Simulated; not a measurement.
## MnO (Manganosite, Fm-3m): phonons up a ladder of methods

Aim: how much do the phonons of MnO (Manganosite, Fm-3m) hang on the functional and the potentials, and what does each cost?

Main program and level: unnamed code; DFT PBEsol+U, scalar-relativistic, plane waves, PAW; PAW set soft_1, in the first sound run; inputs show where later runs differ.

### Step 1. Starting point

Symmetry: Fm-3m, No. 225, cubic system. Conventional cell: a = 4.446 Å, b = 4.446 Å, c = 4.446 Å, α = 90.00°, β = 90.00°, γ = 90.00°. Mn has 6 O at 2.22 Å nearest. O has 6 Mn at 2.22 Å nearest. Farther neighbours and most contacts between anions are not listed.

### Step 2. A magnetic order at the starting cell, 2 atoms

Phonons depend on the magnetic state, so simple orders are compared first, at the starting cell. This run starts ferromagnetic.

Input file input.yaml:

```yaml
crystal:
  lattice:
    - [0.0, 2.223, 2.223]
    - [2.223, 0.0, 2.223]
    - [2.223, 2.223, 0.0]
  atoms:
    - { symbol: Mn, position: [0.0, 0.0, 0.0], spin: 4.0 }
    - { symbol: O, position: [0.5, 0.5, 0.5] }
kpoints:
  mp_grid: { grid: [12, 12, 12] }
hamiltonian:
  xc: pbesol
  hubbard:
    sites: [{ species: Mn, l: d, u_eff: 3.9 }]
    projectors: ortho-atomic
  pseudopotentials: { kind: paw, paw: { folder: soft_1 }, xc_functional: pbe }
scf:
  occupations: { method: gaussian, width: 0.05 }
  max_iter: 100
output:
  forces: true
  stress: true
  eigenvalues: true
  populations: true
magnetization:
  spin_polarized: true
```

Run with:

```sh
$ dft run input.yaml --threads 4 --pin off --max-ram 16384MiB --backend cpu --events-out ev --progress --plain --runs-dir out
```

Numbers of over 12 decimals in the logs are rounded to 6 here.

What it wrote:

```text
Engine: dft, aarch64-unknown-linux-gnu
Pseudopotentials: kind: paw
Pseudopotential: Mn, paw, valence charge 15, recommended cutoff 420 eV (normal), soft_1/Mn.paw
Pseudopotential: O, paw, valence charge 6, recommended cutoff 420 eV (normal), soft_1/O.paw
Functional definition: PBEsol
  exchange = pbesol_x
  correlation = pbesol_c
[...]
k-point 71 ↓: bands = [... 7 lower, 8.3305, 16.1427, 16.1427, 16.8759, 17.4432, 17.5352, 22.0955, 22.9227, ... 2 higher]
Occupation matrices written to <dir>
--- Löwdin populations: 2 sites ---
  site symbol       q [e]    m [muB]
     0     Mn     13.7508     4.7631
     1      O      7.1073     0.2110
  spilling = 0.006758 (of n_electrons = 21.000000)
[key lines of the parts left out:]
SCF converged after 12 iterations
Magnetization: 5.0000 μB (13.0000 up, 8.0000 down)
Free energy (F): -4428.639239 eV
Fermi energy:    12.644723 eV
P = ⅓ Tr σ = 3.1690 GPa (31.690 kbar)
```

Run time: 2.4 s. Hardware: 4 threads of Arm Neoverse V1, shared host; peak memory 0.32 GiB.

Numbers from this step:

- magnetization: 5.000 μB
- absolute magnetization: 5.000 μB
- site moments: 4.267, 0.1791 μB
- pressure: 3.169 GPa
- volume per atom: 10.99 Å³
- gap on the k-mesh: 0 eV

The cell carries a net spin moment of 5.00 μB and an absolute one of 5.00 μB.

### Step 3. A magnetic order at the starting cell, 4 atoms

Phonons depend on the magnetic state, so simple orders are compared first, at the starting cell. This run starts antiferromagnetic, q = (0.5, 0.5, 0.5).

System of this step: MnO (Manganosite, Fm-3m). Symmetry: Fm-3m, No. 225, cubic system. The conventional cell has a = 4.446 Å, b = 4.446 Å, c = 4.446 Å, α = 90.00°, β = 90.00°, γ = 90.00°. Mn has 6 O at 2.22 Å nearest. O has 6 Mn at 2.22 Å nearest. Farther neighbours and most contacts between anions are not listed.

input.yaml, the sections that differ from step 2:

```yaml
crystal:
  lattice:
    - [2.223, 0.0, -2.223]
    - [2.223, -2.223, 0.0]
    - [-2.223, -2.223, -4.446]
  atoms:
    - { symbol: Mn, position: [0.0, 0.5, 0.5], spin: -4.0 }
    - { symbol: Mn, position: [0.0, 0.0, 0.0], spin: 4.0 }
    - { symbol: O, position: [0.5, 0.25, 0.75] }
    - { symbol: O, position: [0.5, 0.75, 0.25] }
# kpoints, hamiltonian, scf, output, magnetization: as in step 2
```

What it wrote:

```text
[...]
Crystal: 4 atoms, lattice volume = 43.942 Å³
Basis set: ecut = 420 eV, 845 PW (Γ), exchange–correlation on 48×48×80 points (8 copies of the dense FFT grid, shifted against one another)
Bands: 30, of which v1, the nominal top of the filled ones, is band 21 counted from 1 (20 counted from 0)
Symmetry: 12 space group operations
[...]
k-point 188 ↓: bands = [... 17 lower, 9.4286, 9.5747, 10.9405, 11.1758, 16.4685, 16.5122, 16.6197, 17.2175, ... 5 higher]
Occupation matrices written to <dir>
--- Löwdin populations: 4 sites ---
  site symbol       q [e]    m [muB]
     0     Mn     13.7618    -4.6975
     1     Mn     13.7618     4.6975
     2      O      7.0991    -0.0000
     3      O      7.0991    -0.0000
  spilling = 0.006622 (of n_electrons = 42.000000)
[key lines of the parts left out:]
SCF converged after 11 iterations
Magnetization: 0.0000 μB (21.0000 up, 21.0000 down)
Free energy (F): -8857.421753 eV
Fermi energy:    12.434650 eV
P = ⅓ Tr σ = 0.5098 GPa (5.098 kbar)
```

It took 7.2 s on 4 threads; peak memory 0.73 GiB.

At this level the gap is 1.63 eV on the k-mesh of the self-consistent run, which can miss the band edges. The cell carries a net spin moment of 0.00 μB and an absolute one of 9.44 μB, so the moments cancel.

### Step 4. A magnetic order at the starting cell, 4 atoms (run 2)

Phonons depend on the magnetic state, so simple orders are compared first, at the starting cell. This run starts antiferromagnetic, q = (0.5, 0.5, 0).

input.yaml, the sections that differ from step 3:

```yaml
crystal:
  lattice:
    - [2.223, -2.223, 0.0]
    - [-2.223, -2.223, 0.0]
    - [0.0, 0.0, -4.446]
  atoms:
    - { symbol: Mn, position: [0.5, 0.5, 0.5], spin: -4.0 }
    - { symbol: Mn, position: [0.0, 0.0, 0.0], spin: 4.0 }
    - { symbol: O, position: [0.5, 0.5, 0.0] }
    - { symbol: O, position: [0.0, 0.0, 0.5] }
kpoints:
  mp_grid: { grid: [10, 10, 6] }
# hamiltonian, scf, output, magnetization: as in step 3
```

What it wrote:

```text
[...]
Crystal: 4 atoms, lattice volume = 43.942 Å³
Basis set: ecut = 420 eV, 855 PW (Γ), exchange–correlation on 48×48×60 points (8 copies of the dense FFT grid, shifted against one another)
Bands: 30, of which v1, the nominal top of the filled ones, is band 21 counted from 1 (20 counted from 0)
Symmetry: 16 space group operations
[...]
k-point 83 ↓: bands = [... 17 lower, 9.2053, 9.4741, 9.4741, 11.0391, 16.0316, 16.0316, 16.8034, 17.3828, ... 5 higher]
Occupation matrices written to <dir>
--- Löwdin populations: 4 sites ---
  site symbol       q [e]    m [muB]
     0     Mn     13.7494    -4.7423
     1     Mn     13.7494     4.7423
     2      O      7.1072     0.0696
     3      O      7.1072    -0.0696
  spilling = 0.006831 (of n_electrons = 42.000000)
[key lines of the parts left out:]
SCF converged after 12 iterations
Magnetization: 0.0000 μB (21.0000 up, 21.0000 down)
Free energy (F): -8857.378727 eV
Fermi energy:    12.904489 eV
P = ⅓ Tr σ = 1.5961 GPa (15.961 kbar)
```

Wall time 3.6 s (4 threads); peak memory 0.51 GiB; 13 s of CPU time.

The cell carries a net spin moment of 0.00 μB and an absolute one of 9.65 μB, so the moments cancel.

### Step 5. Side by side

Times are for 4 threads of Arm Neoverse V1, shared host. The series side by side:

| no. | k-mesh | magnetization (μB) | absolute magnetization (μB) | pressure (GPa) | gap on the k-mesh (eV) | time | memory (GiB) |
| --- | --- | --- | --- | --- | --- | --- | --- |
| 1 | 12×12×12 | 5.000 | 5.000 | 3.169 | 0 | 2.4 s | 0.32 |
| 2 | 12×12×12 | 0 | 9.441 | 0.5098 | 1.634 | 7.2 s | 0.73 |
| 3 | 10×10×6 | 0 | 9.650 | 1.596 | 0.5533 | 3.6 s | 0.51 |

### Step 6. The orders compared

An antiferromagnetic start is carried into the relaxation if it ends more than 3 meV per atom below the ferromagnetic start.

Numbers from this step:

```yaml
start_carried_on: antiferromagnetic, q = (0.5, 0.5, 0.5)
```

Orders, by row:

| starting order | atoms | energy from the first start (meV/atom) | largest moment (μB) | gap on mesh (eV) | net moment of the cell (μB) | order kept |
| --- | --- | --- | --- | --- | --- | --- |
| ferromagnetic | 2 | 0 | 4.27 | 0 | 5 | yes |
| antiferromagnetic, q = (0.5, 0.5, 0.5) | 4 | -35.8 | 4.22 | 1.63 | 0 | yes |
| antiferromagnetic, q = (0.5, 0.5, 0) | 4 | -25.1 | 4.25 | 0.55 | 0 | yes |

The start carried on is the antiferromagnetic, q = (0.5, 0.5, 0.5) one.

### Step 7. Relaxation

The cell and atoms are relaxed, since residual forces and stress would shift the frequencies.

input.yaml, the sections that differ from step 4:

```yaml
crystal:
  lattice:
    - [2.223, 0.0, -2.223]
    - [2.223, -2.223, 0.0]
    - [-2.223, -2.223, -4.446]
  atoms:
    - { symbol: Mn, position: [0.0, 0.5, 0.5], spin: -4.65 }
    - { symbol: Mn, position: [0.0, 0.0, 0.0], spin: 4.65 }
    - { symbol: O, position: [0.5, 0.25, 0.75] }
    - { symbol: O, position: [0.5, 0.75, 0.25] }
kpoints:
  mp_grid: { grid: [10, 10, 10] }
scf:
  occupations: { method: gaussian, width: 0.02 }
relax:
  adjacent_minimum: "off"
  f_tol: 0.005
  max_steps: 80
  cell: { stress_tol: 0.05 }
# hamiltonian, output, magnetization: as in step 4
```

What it wrote:

```text
[...]
Crystal: 4 atoms, lattice volume = 43.942 Å³
Basis set: ecut = 420 eV, 845 PW (Γ), exchange–correlation on 48×48×80 points (8 copies of the dense FFT grid, shifted against one another)
Bands: 31, of which v1, the nominal top of the filled ones, is band 21 counted from 1 (20 counted from 0)
Symmetry: 12 space group operations
[...]
k-points: 116 of 1000
[...]
Starting moments: Σ|m| = 9.3 μB on 2 of 4 sites
[...]
SCF iter   1: F=—  HF=-8860.186323 eV  |F-HF|=—  |Δ(HF+E_count)|=         —  Δρ=9.83e-2 (↑9.83e-2 ↓9.83e-2)  dr2=1.26e1  dr2_m=3.84e-1  M=0.000 μB ∫|m|=8.997 μB  β_m=1.00  ethr=3.10e-3  ⟨swp⟩=4.9  Hψ=12971  notcnv=0  defer=3
[...]
SCF iter  11: F=-8857.421676 eV  HF=-8857.421676 eV  |F-HF|=4.37e-11  |Δ(HF+E_count)|=   1.71e-8  Δρ=4.44e-7 (↑4.44e-7 ↓4.44e-7)  dr2=2.18e-11  dr2_m=7.38e-11  M=0.000 μB ∫|m|=9.439 μB  ethr=6.63e-12  ⟨swp⟩=1.3  Hψ=9379  notcnv=0
SCF 1 converged in 11 iterations: F = -8857.421676 eV  dr2 = 2.18e-11
[...]
relax step   1: F+E_penalty+E_count = -8857.42167648 eV  Δ(F+E_penalty+E_count) = +0.000e0 eV  max|allowed force component| = 5.259e-30 eV/Å  Δτ_max = 0.0000 Å  P = +0.507 GPa  Ω = 43.942 Å³  (11 SCF iters, dr2 threshold 1.00e-7 eV, accepted)
Crystal: 4 atoms, lattice volume = 44.036 Å³
[...]
Starting moments: Σ|m| = 9.3 μB on 2 of 4 sites; this step starts from the density that it was given
[...]
iter 1 solved again at ethr=1.11e-6 eV; its pass at ethr=3.10e-3 eV (dr2=4.66e-4 eV) is discarded
[...]
SCF iter   5: F=-8857.427194 eV  HF=-8857.427193 eV  |F-HF|=6.71e-7  |Δ(HF+E_count)|=   1.92e-6  Δρ=3.34e-5 (↑3.34e-5 ↓3.34e-5)  dr2=2.71e-7  dr2_m=2.17e-7  M=0.000 μB ∫|m|=9.435 μB  ethr=9.52e-10  ⟨swp⟩=3.1  Hψ=11948  notcnv=0
SCF 2 converged in 5 iterations: F = -8857.427194 eV  dr2 = 2.71e-7
relax step   2: F+E_penalty+E_count = -8857.42719398 eV  Δ(F+E_penalty+E_count) = -5.518e-3 eV  max|allowed force component| = 5.045e-29 eV/Å  Δτ_max = 0.0000 Å  P = -0.044 GPa  Ω = 44.036 Å³  energy of the carried Pulay correction = -2.623e-4 eV  (5 SCF iters, dr2 threshold 4.00e-7 eV, accepted)
Crystal: 4 atoms, lattice volume = 44.033 Å³
[...]
SCF iter   1: F=—  HF=-8857.427567 eV  |F-HF|=—  |Δ(HF+E_count)|=         —  Δρ=2.37e-4 (↑2.37e-4 ↓2.37e-4)  dr2=2.26e-5  dr2_m=7.95e-6  M=0.000 μB ∫|m|=9.436 μB  β_m=0.30  ethr=2.31e-8  ⟨swp⟩=3.0  Hψ=19096  notcnv=0
eigensolver tolerance schedule calibrated: the retry pair's looser diagonalisation under-reported the residual by θ = 0.57 (0.11/decade); ethr = c·dr2/N_el runs at the constant in force after the calibration composes with the one it found (an armed cap, an earlier calibration), c = 8.1e-2
[...]
SCF iter   2: F=—  HF=-8857.427576 eV  |F-HF|=—  |Δ(HF+E_count)|=   9.24e-6  Δρ=1.61e-4 (↑1.61e-4 ↓1.61e-4)  dr2=9.57e-6  dr2_m=4.09e-6  M=0.000 μB ∫|m|=9.436 μB  β_m=0.59  ethr=2.31e-8  ⟨swp⟩=2.0  Hψ=5395  notcnv=0
[...]
SCF iter   4: F=-8857.427589 eV  HF=-8857.427589 eV  |F-HF|=4.10e-8  |Δ(HF+E_count)|=   1.92e-7  Δρ=1.18e-5 (↑1.18e-5 ↓1.18e-5)  dr2=1.16e-7  dr2_m=1.56e-8  M=0.000 μB ∫|m|=9.436 μB  ethr=7.68e-10  ⟨swp⟩=5.0  Hψ=12890  notcnv=0
SCF 3 converged in 4 iterations: F = -8857.427589 eV  dr2 = 1.16e-7
relax step   3: F+E_penalty+E_count = -8857.42758920 eV  Δ(F+E_penalty+E_count) = -3.952e-4 eV  max|allowed force component| = 3.789e-29 eV/Å  Δτ_max = 0.0000 Å  P = +0.018 GPa  Ω = 44.033 Å³  energy of the carried Pulay correction = -2.528e-4 eV  (4 SCF iters, dr2 threshold 4.00e-7 eV, accepted)
[...]
relax step   4: F+E_penalty+E_count = -8857.42808065 eV  Δ(F+E_penalty+E_count) = -4.915e-4 eV  max|allowed force component| = 3.789e-29 eV/Å  Δτ_max = 0.0000 Å  P = +0.033 GPa  Ω = 44.033 Å³  stress off target by 6.81e-2 GPa  SCF on the basis re-selected at this cell (its energy is not comparable with the rows above)  (6 SCF iters)
[...]
relax step   5: F+E_penalty+E_count = -8857.42807412 eV  Δ(F+E_penalty+E_count) = +6.530e-6 eV  max|allowed force component| = 1.241e-29 eV/Å  Δτ_max = 0.0000 Å  P = +0.009 GPa  Ω = 44.038 Å³  energy of the carried Pulay correction = -1.401e-5 eV  (4 SCF iters, dr2 threshold 1.16e-8 eV, accepted)
Basis set: ecut = 420 eV, 845 PW (Γ), exchange–correlation on 48×48×72 points (8 copies of the dense FFT grid, shifted against one another)
[...]
SCF iter   5: F=-8857.428086 eV  HF=-8857.428086 eV  |F-HF|=3.64e-12  |Δ(HF+E_count)|=  1.15e-10  Δρ=9.44e-8 (↑9.44e-8 ↓9.44e-8)  dr2=8.40e-12  dr2_m=9.30e-13  M=0.000 μB ∫|m|=9.436 μB  ethr=1.00e-12  ⟨swp⟩=4.0  Hψ=9487  notcnv=0
SCF 6 converged in 5 iterations: F = -8857.428086 eV  dr2 = 8.40e-12
relax step   6: F+E_penalty+E_count = -8857.42808604 eV  Δ(F+E_penalty+E_count) = -1.192e-5 eV  max|allowed force component| = 9.147e-30 eV/Å  Δτ_max = 0.0000 Å  P = +0.008 GPa  Ω = 44.038 Å³  stress off target by 9.71e-3 GPa  SCF on the basis re-selected at this cell (its energy is not comparable with the rows above)  (5 SCF iters)
[...]
SCF converged after 5 iterations
Magnetization: 0.0000 μB (21.0000 up, 21.0000 down)
Absolute magnetization: 9.4378 μB (∫|ρ↑−ρ↓|, with the PAW one-centre terms)
[...]
Per-site moments (μB) at R_I (Å): [(-4.225715, 0.917753), (4.225715, 0.917753), (1.573788617535776e-16, 0.917753), (-1.2089943095395338e-16, 0.917753)]
Free energy (F): -8857.428086 eV
[...]
Internal energy: -8857.428086 eV  (E = F + TS)
E sigma→0 (E₀):  -8857.428086 eV
Fermi energy:    12.393316 eV
[...]
--- Stress (GPa, compression-positive) ---
        0.008186      -0.001525      -0.001525
       -0.001525       0.008186      -0.001525
       -0.001525      -0.001525       0.008186
  P = ⅓ Tr σ = 0.0082 GPa (0.082 kbar)
--- Band table (eV; the first three rows and the last of 232) ---
  k-point 0 ↑: bands = [... 17 lower, 9.8275, 9.9602, 10.9407, 10.9407, 13.2043, 16.2374, 16.2712, 16.2712, ... 6 higher]
  k-point 1 ↑: bands = [... 17 lower, 9.7375, 9.8129, 11.0274, 11.0274, 13.4046, 16.1546, 16.2645, 16.2645, ... 6 higher]
  k-point 2 ↑: bands = [... 17 lower, 9.5417, 9.5417, 11.2143, 11.2143, 13.8941, 15.9857, 16.2469, 16.2469, ... 6 higher]
  k-point 115 ↓: bands = [... 17 lower, 9.3529, 9.4324, 10.9566, 11.1791, 16.3196, 16.3408, 16.7662, 17.1917, ... 6 higher]
Occupation matrices written to <dir>
--- Relaxed structure (4 steps of the walk, 4 accepted, 2 SCFs on fresh bases) ---
  F+E_penalty+E_count = -8857.42808604 eV   max|allowed force component| = 9.147e-30 eV/Å   (the final SCF, on the basis selected at the relaxed cell)
  cell:  # Å, volume = 44.0382 Å³
    - [2.240774, 3.469446951953614e-18, -2.240774]
    - [2.240774, -2.240774, 0.0]
    - [-2.176633, -2.176633, -4.417407]
  atoms:
    - { symbol: Mn, position: [-5.551115123125783e-17, 0.500000, 0.5] }
    - { symbol: Mn, position: [-5.551115123125783e-17, -1.1102230246251565e-16, 0.0] }
    - { symbol: O, position: [0.500000, 0.250000, 0.750000] }
    - { symbol: O, position: [0.500000, 0.75, 0.25] }
--- Löwdin populations: 4 sites ---
  site symbol       q [e]    m [muB]
     0     Mn     13.7616    -4.6984
     1     Mn     13.7616     4.6984
     2      O      7.0990    -0.0000
     3      O      7.0990    -0.0000
  spilling = 0.006636 (of n_electrons = 42.000000)
```

It took 16 s on 4 threads; peak memory 0.61 GiB.

Step by step:

| step | energy less that of the first step (eV) | largest force component (eV/Å) | pressure (GPa) | volume (Å³) |
| --- | --- | --- | --- | --- |
| 1 | 0.0000 | 0.0000 | 0.51 | 43.94 |
| 2 | -0.0055 | 0.0000 | -0.04 | 44.04 |
| 3 | -0.0059 | 0.0000 | 0.02 | 44.03 |
| 4* | -0.0064 | 0.0000 | 0.03 | 44.03 |
| 5 | -0.0064 | 0.0000 | 0.01 | 44.04 |
| 6* | -0.0064 | 0.0000 | 0.01 | 44.04 |

Relaxation steps marked * repeat the geometry before them on a plane-wave basis chosen anew for their cell, so energy and pressure can jump there.

Forces are held to the 12 operations that the run works with; a distortion that breaks them can't arise in this run.

| cell as run | before | after | change |
| --- | --- | --- | --- |
| a (Å) | 3.144 | 3.169 | +0.8 % |
| b (Å) | 3.144 | 3.169 | +0.8 % |
| c (Å) | 5.445 | 5.384 | -1.1 % |
| β (°) | 73.22 | 72.89 | -0.5 % |
| volume (Å³/atom) | 10.99 | 11.01 | +0.2 % |

This step gave:

| Item | Value |
| --- | --- |
| absolute magnetization | 9.438 μB |
| site moments | -4.226, 4.226, 1.57e-16, -1.21e-16 μB |
| pressure | 0.008186 GPa |
| gap on the k-mesh | 1.622 eV |
| volume per atom | 11.01 Å³ |
| gap by spin | 1.622, 1.622 eV |
| direct gap on mesh | 2.264 eV |

In this step the volume went from 10.99 to 11.01 Å³/atom.

### Step 8. Relaxing to small forces for the phonons

Phonons need a cell at rest on their own settings, so the relaxation is repeated with tight tolerances on forces and stress, using the mesh and the filling of the phonon run that follows.

input.yaml, the sections that differ from step 7:

```yaml
crystal:
  lattice:
    - [2.2407743879, 0.0, -2.2407743879]
    - [2.2407743879, -2.2407743879, 0.0]
    - [-2.1766328073, -2.1766328073, -4.4174071951]
  atoms:
    - { symbol: Mn, position: [0.0, 0.5, 0.5], spin: -4.65 }
    - { symbol: Mn, position: [0.0, 0.0, 0.0], spin: 4.65 }
    - { symbol: O, position: [0.5, 0.25, 0.75] }
    - { symbol: O, position: [0.5, 0.75, 0.25] }
kpoints:
  mp_grid: { grid: [12, 12, 12] }
relax:
  adjacent_minimum: "off"
  f_tol: 0.001
  max_steps: 60
  cell: { stress_tol: 0.01 }
# hamiltonian, scf, output, magnetization: as in step 7
```

What it wrote:

```text
[...]
Crystal: 4 atoms, lattice volume = 44.038 Å³
Basis set: ecut = 420 eV, 845 PW (Γ), exchange–correlation on 48×48×72 points (8 copies of the dense FFT grid, shifted against one another)
Bands: 31, of which v1, the nominal top of the filled ones, is band 21 counted from 1 (20 counted from 0)
Symmetry: 12 space group operations
[...]
- { symbol: O, position: [0.500000, 0.250000, 0.750000] }
    - { symbol: O, position: [0.500000, 0.750000, 0.25] }
--- Löwdin populations: 4 sites ---
  site symbol       q [e]    m [muB]
     0     Mn     13.7616    -4.6984
     1     Mn     13.7616     4.6984
     2      O      7.0990     0.0000
     3      O      7.0990     0.0000
  spilling = 0.006636 (of n_electrons = 42.000000)
[key lines of the parts left out:]
SCF converged after 7 iterations
Magnetization: 0.0000 μB (21.0000 up, 21.0000 down)
Free energy (F): -8857.428117 eV
Fermi energy:    12.393309 eV
P = ⅓ Tr σ = 0.0070 GPa (0.070 kbar)
```

It took 12 s on 4 threads; peak memory 0.76 GiB; 45 s of CPU time.

Little changed from the start: no atom moved by 0.005 Å and no cell edge by 0.1 %.

This step gave:

| Quantity | Value |
| --- | --- |
| site moments | -4.226, 4.226, 9.62e-17, -1.41e-16 μB |
| pressure | 0.006970 GPa |

The forces vanish by symmetry and the pressure is 0.007 GPa, within the tolerances set. The cell now holds 11.01 Å³/atom. Within 0.01 Å the structure now has space group R-3m, not the Fm-3m of the start.

(Continued in part 2 of 3.)

[Logs are printed without paths, hosts, clocks, repeated set-up lines and the standing remarks that a program may print on its own settings, such as how far it seeks lower states.]

[Hosts, paths, dates, database ids (printed as entryN), source tags and the programs' standing remarks are cut or masked in the printed files.]
